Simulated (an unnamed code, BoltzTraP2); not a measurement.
## AlN: deformation potentials from strained cells

Aim: how do the band edges of AlN move and split under small strains? The cell was relaxed beforehand at this level; its volume lies 4.2 % under that of the starting entry.

Main program and level: unnamed code; DFT LDA, scalar-relativistic, plane waves, PAW.

## Step 1: The starting structure

The structure is hexagonal, space group P6_3/mmc (No. 194). Conventional cell: a = 3.276 Å, b = 3.276 Å, c = 4.102 Å, α = 90.00°, β = 90.00°, γ = 120.00°. Al has 5 N at 1.89 to 2.05 Å nearest. Nearest to N lie 5 Al at 1.89 to 2.05 Å. Farther neighbours and most contacts between anions are not listed.

## Step 2: Tight relaxation

The runs that follow take small differences, which need a base closer to rest than an ordinary relaxation gives.

Contents of input.yaml:

```yaml
crystal:
  lattice:
    - [3.2756591287, 0.0, 0.0]
    - [-1.6378295644, 2.8368040196, 0.0]
    - [0.0, 0.0, 4.1018058458]
  atoms:
    - { symbol: Al, position: [0.3333333333, 0.6666666667, 0.75] }
    - { symbol: Al, position: [0.6666666667, 0.3333333333, 0.25] }
    - { symbol: "N", position: [0.3333333333, 0.6666666667, 0.25] }
    - { symbol: "N", position: [0.6666666667, 0.3333333333, 0.75] }
kpoints:
  mp_grid: { grid: [9, 9, 6] }
hamiltonian:
  xc: lda
scf:
  occupations: { method: fixed }
output:
  forces: true
  stress: true
  eigenvalues: true
relax:
  adjacent_minimum: "off"
  f_tol: 0.001
  max_steps: 60
  cell: { stress_tol: 0.01 }
```

Started as:

```
$ dft run input.yaml --threads 2 --pin off --max-ram 5120MiB --backend cpu --events-out ev --progress --plain --runs-dir out
```

Numbers of over 12 decimals in the logs are rounded to 6 here.

The log of the run:

```text
Engine: dft, aarch64-unknown-linux-gnu
Pseudopotentials: kind: paw
Pseudopotential: Al, paw, valence charge 3, recommended cutoff 420 eV (normal), Al.paw
Pseudopotential: N, paw, valence charge 5, recommended cutoff 420 eV (normal), N.paw
Functional definition: SPW92
  exchange = slater_x
  correlation = pw_c
Crystal: 4 atoms, lattice volume = 38.116 Å³
Basis set: ecut = 420 eV, 745 PW (Γ)
[...]
cell:  # Å, volume = 38.1156 Å³
    - [3.275659, 2.886747974071952e-11, 0.0]
    - [-1.637830, 2.836804, 0.0]
    - [0.0, 0.0, 4.1018058458]
  atoms:
    - { symbol: Al, position: [0.333333, 0.666667, 0.750000] }
    - { symbol: Al, position: [0.666667, 0.333333, 0.250000] }
    - { symbol: N, position: [0.333333, 0.666667, 0.250000] }
    - { symbol: N, position: [0.666667, 0.333333, 0.750000] }
[key lines of the parts left out:]
SCF converged after 4 iterations
Free energy (F): -1779.353762 eV
Fermi energy:    9.198349 eV
P = ⅓ Tr σ = 0.0017 GPa (0.017 kbar)
```

Elapsed: 1.4 s, on 2 threads of Arm Neoverse V2, shared host; peak memory 0.29 GiB; 2.5 s of CPU time.

Little changed from the start: no atom moved by 0.005 Å and no cell edge by 0.1 %.

This step gave:

```yaml
free_energy: -1779.3538 eV
pressure: 0.001698 GPa
energy_per_atom: -444.8384 eV
volume_per_atom: 9.529 Å³
vbm_k: 0, 0, 0
cbm_k: 0, 0, 0
gap_on_the_ground_state_mesh: 3.618 eV
direct_gap_on_the_ground_state_mesh: 3.618 eV
```

## Step 3: Effective masses

The curvature is taken from levels at small steps around each extremum, in 13 directions and at two step lengths.

input.yaml, the sections that differ from step 2:

```yaml
scf:
  occupations: { method: gaussian, width: 0.01 }
  n_extra_bands: 10
output:
  eigenvalues: true
  eigenstates:
    kpoints:
      - [0.0, 0.0, 0.0]
      - [0.004170699, -0.002085349, 0.0]
      - [0.0, 0.003611931, 0.0]
      - [0.0, 0.0, 0.005222581]
      - [0.002949129, 0.001079456, 0.0]
      - [0.002949129, -0.004028586, 0.0]
      - [0.002949129, -0.001474565, 0.003692923]
      - [0.002949129, -0.001474565, -0.003692923]
      [... 151 more points cut here ...]
checkpoint:
  read: start.run
  write: ck
  compress: false
  write_wavefunctions: false
  write_every: 100000
# crystal, kpoints, hamiltonian: as in step 2
# relax: removed
```

The log of the run:

```text
[...]
Crystal: 4 atoms, lattice volume = 38.116 Å³
Basis set: ecut = 420 eV, 745 PW (Γ)
Bands: 18, of which v1, the nominal top of the filled ones, is band 8 counted from 1 (7 counted from 0)
Symmetry: 24 space group operations
[...]
k-points: 48 of 486
[...]
--- Band table (eV; the first three rows and the last of 48) ---
  k-point 0: bands = [... 4 lower, 5.8091, 7.5624, 7.5624, 9.1983, 12.8161, 13.7988, 17.4722, 17.4722, ... 6 higher]
  k-point 1: bands = [... 4 lower, 5.9152, 7.4365, 7.4365, 8.5034, 13.3628, 14.1118, 17.2648, 17.2648, ... 6 higher]
  k-point 2: bands = [... 4 lower, 6.2135, 7.0698, 7.0940, 7.0940, 14.3580, 14.8205, 17.1827, 17.1827, ... 6 higher]
  k-point 47: bands = [... 4 lower, 3.8777, 3.8777, 8.3865, 8.3865, 16.0784, 16.0784, 17.6143, 17.6143, ... 6 higher]
[key lines of the parts left out:]
SCF converged after 6 iterations
Free energy (F): -1779.353762 eV
Fermi energy:    11.007226 eV
```

Wall time 2.2 s (2 threads); peak memory 0.28 GiB; 4.1 s of CPU time.

Numbers from this step:

| Quantity | Value |
| --- | --- |
| gap | 3.618 eV |
| least direct gap at the extrema | 3.618 eV |

Principal masses from central differences at 0.008 and 0.03 1/Å; none where several bands meet, where no mass tensor could be fitted or where the gap at the point is too small for a parabola. Band extrema:

```
      band  point  k1    k2  k3  valleys in the zone  degeneracy  E - E_VBM (eV)  direct gap there (eV)  m1 (m_e)  m2 (m_e)  m3 (m_e)  DOS mass of one valley (m_e)  conductivity mass (m_e)  non-parabolicity (1/eV)
conduction      Γ   0     0   0                    1           1           3.618                  3.618     0.323     0.323     0.375                          0.34                    0.339                        -
conduction      M   0  -0.5   0                    3           1           3.855                   5.27     0.297     0.731     0.881                         0.576                    0.511                        -
   valence      Γ   0     0   0                    1           1               0                  3.618     0.305     0.901     0.901                         0.628                    0.546                        -
```

The refined gap is 3.618 eV, within a few meV of the value on the ground-state mesh.

## Step 4: Strained cell: uniform, +0.5 %

Uniform scaling of the cell gives the volume potentials and the stiffness against it.

The cell differs from the one that the last finished run ended in (a 3.276 → 3.292 Å, b 3.276 → 3.292 Å, c 4.102 → 4.122 Å).

Contents of input.yaml:

```yaml
crystal:
  lattice:
    - [3.2920374243, 0.0, 0.0]
    - [-1.6460187122, 2.8509880397, 0.0]
    - [0.0, 0.0, 4.122314875]
  atoms:
    - { symbol: Al, position: [0.3333333333, 0.6666666667, 0.75] }
    - { symbol: Al, position: [0.6666666667, 0.3333333333, 0.25] }
    - { symbol: "N", position: [0.3333333333, 0.6666666667, 0.25] }
    - { symbol: "N", position: [0.6666666667, 0.3333333333, 0.75] }
kpoints:
  mp_grid: { grid: [6, 6, 4] }
hamiltonian:
  xc: lda
scf:
  occupations: { method: gaussian, width: 0.01 }
  n_extra_bands: 7
output:
  forces: true
  stress: true
  eigenvalues: true
  eigenstates:
    kpoints:
      - [0.0, 0.0, 0.0]
      - [0.5, 0.5, 0.0]
      - [0.0, 0.5, 0.0]
      - [0.5, 0.0, 0.0]
      - [0.0, 0.0, 0.0]
  write_potential: true
  volumetric_format: npy
```

The log of the run:

```text
[...]
Crystal: 4 atoms, lattice volume = 38.690 Å³
Basis set: ecut = 420 eV, 745 PW (Γ)
Bands: 15, of which v1, the nominal top of the filled ones, is band 8 counted from 1 (7 counted from 0)
Symmetry: 24 space group operations
[...]
k-points: 21 of 144
[...]
k-point 0: bands = [... 4 lower, 5.6642, 7.4027, 7.4027, 9.0081, 12.5159, 13.4851, 17.2021, 17.2021, ... 3 higher]
  k-point 1: bands = [... 4 lower, 5.8964, 7.1293, 7.1293, 7.6374, 13.5734, 14.1449, 16.9099, 16.9099, ... 3 higher]
  k-point 2: bands = [... 4 lower, 6.4907, 6.4907, 6.4907, 6.4907, 14.7815, 14.7815, 17.3736, 17.3736, ... 3 higher]
  k-point 20: bands = [... 4 lower, 3.7641, 3.7641, 8.2137, 8.2137, 15.8524, 15.8524, 17.3020, 17.3020, ... 3 higher]
[key lines of the parts left out:]
SCF converged after 6 iterations
Free energy (F): -1779.347352 eV
Fermi energy:    10.762000 eV
P = ⅓ Tr σ = -3.2935 GPa (-32.935 kbar)
```

It took 0.62 s on 2 threads; peak memory 0.26 GiB.

A gap read on the k-mesh alone can miss the band edges.

From the run's Fermi level; bands 1 to 8 are filled. Levels at the listed points:

```
 k1   k2  k3  band 6 (eV)  band 7 (eV)  band 8 (eV)  band 9 (eV)  band 10 (eV)  band 11 (eV)
  0    0   0       -3.359       -3.359       -1.754        1.754         2.723          6.44
0.5  0.5   0       -6.018        -4.72       -3.155        2.059         5.461         5.589
  0  0.5   0       -6.018        -4.72       -3.155        2.059         5.461         5.589
0.5    0   0       -6.018        -4.72       -3.155        2.059         5.461         5.589
  0    0   0       -3.359       -3.359       -1.754        1.754         2.723          6.44
```

The pressure is -3.29 GPa.

## Step 5: Strained cell: uniform, -0.5 %

The opposite sign, so that central differences cancel the even orders.

The cell differs from the one that the last finished run ended in (a 3.292 → 3.259 Å, b 3.292 → 3.259 Å, c 4.122 → 4.081 Å).

input.yaml, as its differences from that of step 4:

```diff
@@ -2,5 +2,5 @@
   lattice:
-    - [3.2920374243, 0.0, 0.0]
-    - [-1.6460187122, 2.8509880397, 0.0]
-    - [0.0, 0.0, 4.122314875]
+    - [3.2592808331, 0.0, 0.0]
+    - [-1.6296404166, 2.8226199995, 0.0]
+    - [0.0, 0.0, 4.0812968166]
   atoms:
```

The log of the run:

```text
[...]
Crystal: 4 atoms, lattice volume = 37.547 Å³
Basis set: ecut = 420 eV, 745 PW (Γ)
Bands: 15, of which v1, the nominal top of the filled ones, is band 8 counted from 1 (7 counted from 0)
Symmetry: 24 space group operations
[...]
k-points: 21 of 144
[...]
k-point 0: bands = [... 4 lower, 5.9571, 7.7251, 7.7251, 9.3923, 13.1201, 14.1177, 17.7473, 17.7473, ... 3 higher]
  k-point 1: bands = [... 4 lower, 6.1930, 7.4478, 7.4478, 8.0249, 14.1418, 14.7673, 17.4304, 17.4304, ... 3 higher]
  k-point 2: bands = [... 4 lower, 6.7971, 6.7971, 6.7971, 6.7971, 15.3514, 15.3514, 17.8984, 17.8984, ... 3 higher]
  k-point 20: bands = [... 4 lower, 3.9941, 3.9941, 8.5623, 8.5623, 16.3086, 16.3086, 17.9317, 17.9317, ... 3 higher]
[key lines of the parts left out:]
SCF converged after 6 iterations
Free energy (F): -1779.347533 eV
Fermi energy:    11.256159 eV
P = ⅓ Tr σ = 3.5155 GPa (35.155 kbar)
```

Wall time 0.6 s (2 threads); peak memory 0.26 GiB; 1 s of CPU time.

From the run's Fermi level; bands 1 to 8 are filled. Levels at the listed points:

```
 k1   k2  k3  band 6 (eV)  band 7 (eV)  band 8 (eV)  band 9 (eV)  band 10 (eV)  band 11 (eV)
  0    0   0       -3.531       -3.531       -1.864        1.864         2.862         6.491
0.5  0.5   0       -6.185       -4.929       -3.294        2.032         5.393          5.76
  0  0.5   0       -6.185       -4.929       -3.294        2.032         5.393          5.76
0.5    0   0       -6.185       -4.929       -3.294        2.032         5.393          5.76
  0    0   0       -3.531       -3.531       -1.864        1.864         2.862         6.491
```

The pressure is 3.52 GPa.

The run ends at a pressure of 3.52 GPa.

## Step 6: Strained cell: along x, +0.5 %

A stretch along x gives the potentials and stresses for that axis.

The cell differs from the one that the last finished run ended in (a 3.259 → 3.292 Å, b 3.259 → 3.280 Å, c 4.081 → 4.102 Å).

input.yaml, as its differences from that of step 5:

```diff
@@ -2,5 +2,5 @@
   lattice:
-    - [3.2592808331, 0.0, 0.0]
-    - [-1.6296404166, 2.8226199995, 0.0]
-    - [0.0, 0.0, 4.0812968166]
+    - [3.2920374243, 0.0, 0.0]
+    - [-1.6460187122, 2.8368040196, 0.0]
+    - [0.0, 0.0, 4.1018058458]
   atoms:
@@ -30 +30,5 @@
   volumetric_format: npy
+relax:
+  adjacent_minimum: "off"
+  f_tol: 0.002
+  max_steps: 30
```

The log of the run:

```text
[...]
--- Relaxed structure (4 steps of the walk, 4 accepted, 0 SCFs on fresh bases) ---
  F+E_penalty+E_count = -1779.35235292 eV   max|allowed force component| = 8.237e-4 eV/Å
  atoms:
    - { symbol: Al, position: [0.333054, 0.666108, 0.75] }
    - { symbol: Al, position: [0.666946, 0.333892, 0.25] }
    - { symbol: N, position: [0.332892, 0.665784, 0.25] }
    - { symbol: N, position: [0.667108, 0.334216, 0.75] }
[key lines of the parts left out:]
SCF converged after 7 iterations
Free energy (F): -1779.352353 eV
Fermi energy:    10.917055 eV
P = ⅓ Tr σ = -1.1792 GPa (-11.792 kbar)
```

Wall time 2.5 s (2 threads); peak memory 0.28 GiB.

Hardly anything moved in the relaxation; the energy changed by under 0.2 meV an atom.

From the run's Fermi level; bands 1 to 8 are filled. Levels at the listed points:

```
 k1   k2  k3  band 6 (eV)  band 7 (eV)  band 8 (eV)  band 9 (eV)  band 10 (eV)  band 11 (eV)
  0    0   0       -3.415       -3.393       -1.794        1.794         2.765         6.403
0.5  0.5   0       -6.054       -4.791        -3.17        2.069         5.474         5.688
  0  0.5   0       -6.034       -4.777       -3.203        2.015         5.429         5.625
0.5    0   0       -6.054       -4.791        -3.17        2.069         5.474         5.688
  0    0   0       -3.415       -3.393       -1.794        1.794         2.765         6.403
```

## Step 7: Strained cell: along x, -0.5 %

The same strain reversed: the difference of the two runs gives the linear term.

The cell differs from the one that the last finished run ended in (a 3.292 → 3.259 Å, b 3.280 → 3.272 Å, γ 120.1 → 119.9°).

input.yaml, as its differences from that of step 6:

```diff
@@ -2,4 +2,4 @@
   lattice:
-    - [3.2920374243, 0.0, 0.0]
-    - [-1.6460187122, 2.8368040196, 0.0]
+    - [3.2592808331, 0.0, 0.0]
+    - [-1.6296404166, 2.8368040196, 0.0]
     - [0.0, 0.0, 4.1018058458]
```

The log of the run:

```text
[...]
Crystal: 4 atoms, lattice volume = 37.925 Å³
Basis set: ecut = 420 eV, 745 PW (Γ)
Bands: 15, of which v1, the nominal top of the filled ones, is band 8 counted from 1 (7 counted from 0)
Symmetry: 8 space group operations
[...]
k-points: 39 of 144
[...]
--- Relaxed structure (4 steps of the walk, 4 accepted, 0 SCFs on fresh bases) ---
  F+E_penalty+E_count = -1779.35237408 eV   max|allowed force component| = 9.567e-4 eV/Å
  atoms:
    - { symbol: Al, position: [0.333619, 0.667238, 0.75] }
    - { symbol: Al, position: [0.666381, 0.332762, 0.25] }
    - { symbol: N, position: [0.333774, 0.667549, 0.25] }
    - { symbol: N, position: [0.666226, 0.332451, 0.75] }
[key lines of the parts left out:]
SCF converged after 6 iterations
Free energy (F): -1779.352374 eV
Fermi energy:    11.097925 eV
P = ⅓ Tr σ = 1.2100 GPa (12.100 kbar)
```

The job ended after 3 s (2 threads; peak memory 0.28 GiB).

No atom moved by 0.005 Å in the relaxation.

From the run's Fermi level; bands 1 to 8 are filled. Levels at the listed points:

```
 k1   k2  k3  band 6 (eV)  band 7 (eV)  band 8 (eV)  band 9 (eV)  band 10 (eV)  band 11 (eV)
  0    0   0       -3.497       -3.474       -1.824        1.824         2.817         6.434
0.5  0.5   0       -6.148       -4.857       -3.278        2.023          5.38         5.659
  0  0.5   0       -6.169       -4.871       -3.244        2.077         5.426         5.724
0.5    0   0       -6.148       -4.857       -3.278        2.023          5.38         5.659
  0    0   0       -3.497       -3.474       -1.824        1.824         2.817         6.434
```

## Step 8: Strained cell: along z, +0.5 %

A stretch along z gives the potentials and stresses for that axis.

The cell differs from the one that the last finished run ended in (a 3.259 → 3.276 Å, c 4.102 → 4.122 Å; other edges change by under 0.2 %).

input.yaml, as its differences from that of step 7:

```diff
@@ -2,5 +2,5 @@
   lattice:
-    - [3.2592808331, 0.0, 0.0]
-    - [-1.6296404166, 2.8368040196, 0.0]
-    - [0.0, 0.0, 4.1018058458]
+    - [3.2756591287, 0.0, 0.0]
+    - [-1.6378295644, 2.8368040196, 0.0]
+    - [0.0, 0.0, 4.122314875]
   atoms:
@@ -30,5 +30 @@
   volumetric_format: npy
-relax:
-  adjacent_minimum: "off"
-  f_tol: 0.002
-  max_steps: 30
```

The log of the run:

```text
[...]
Crystal: 4 atoms, lattice volume = 38.306 Å³
Basis set: ecut = 420 eV, 745 PW (Γ)
Bands: 15, of which v1, the nominal top of the filled ones, is band 8 counted from 1 (7 counted from 0)
Symmetry: 24 space group operations
[...]
k-points: 21 of 144
[...]
k-point 0: bands = [... 4 lower, 5.7783, 7.5008, 7.5008, 9.1563, 12.7257, 13.7166, 17.4115, 17.4115, ... 3 higher]
  k-point 1: bands = [... 4 lower, 6.0085, 7.2299, 7.2299, 7.7801, 13.7750, 14.3621, 17.1209, 17.1209, ... 3 higher]
  k-point 2: bands = [... 4 lower, 6.5972, 6.5972, 6.5972, 6.5972, 14.9785, 14.9785, 17.5844, 17.5844, ... 3 higher]
  k-point 20: bands = [... 4 lower, 3.8316, 3.8316, 8.3187, 8.3187, 16.0049, 16.0049, 17.4619, 17.4619, ... 3 higher]
[key lines of the parts left out:]
SCF converged after 6 iterations
Free energy (F): -1779.352379 eV
Fermi energy:    10.940965 eV
P = ⅓ Tr σ = -0.9923 GPa (-9.923 kbar)
```

Wall time 0.6 s (2 threads); peak memory 0.26 GiB; 1 s of CPU time.

From the run's Fermi level; bands 1 to 8 are filled. Levels at the listed points:

```
 k1   k2  k3  band 6 (eV)  band 7 (eV)  band 8 (eV)  band 9 (eV)  band 10 (eV)  band 11 (eV)
  0    0   0        -3.44        -3.44       -1.785        1.785         2.776         6.471
0.5  0.5   0       -6.125       -4.794        -3.24         2.05         5.398         5.603
  0  0.5   0       -6.125       -4.794        -3.24         2.05         5.398         5.603
0.5    0   0       -6.125       -4.794        -3.24         2.05         5.398         5.603
  0    0   0        -3.44        -3.44       -1.785        1.785         2.776         6.471
```

At this level the gap is 3.57 eV on the k-mesh of the self-consistent run, which can miss the band edges.

[end of part 1 of 2]

[Launcher and loader lines and one remark on files are left out of these logs.]

[Logs are printed without paths, hosts, clocks, repeated set-up lines and the standing remarks that a program may print on its own settings, such as how far it seeks lower states.]

[Hosts, paths, dates, database ids (printed as entryN), source tags and the programs' standing remarks are cut or masked in the printed files.]
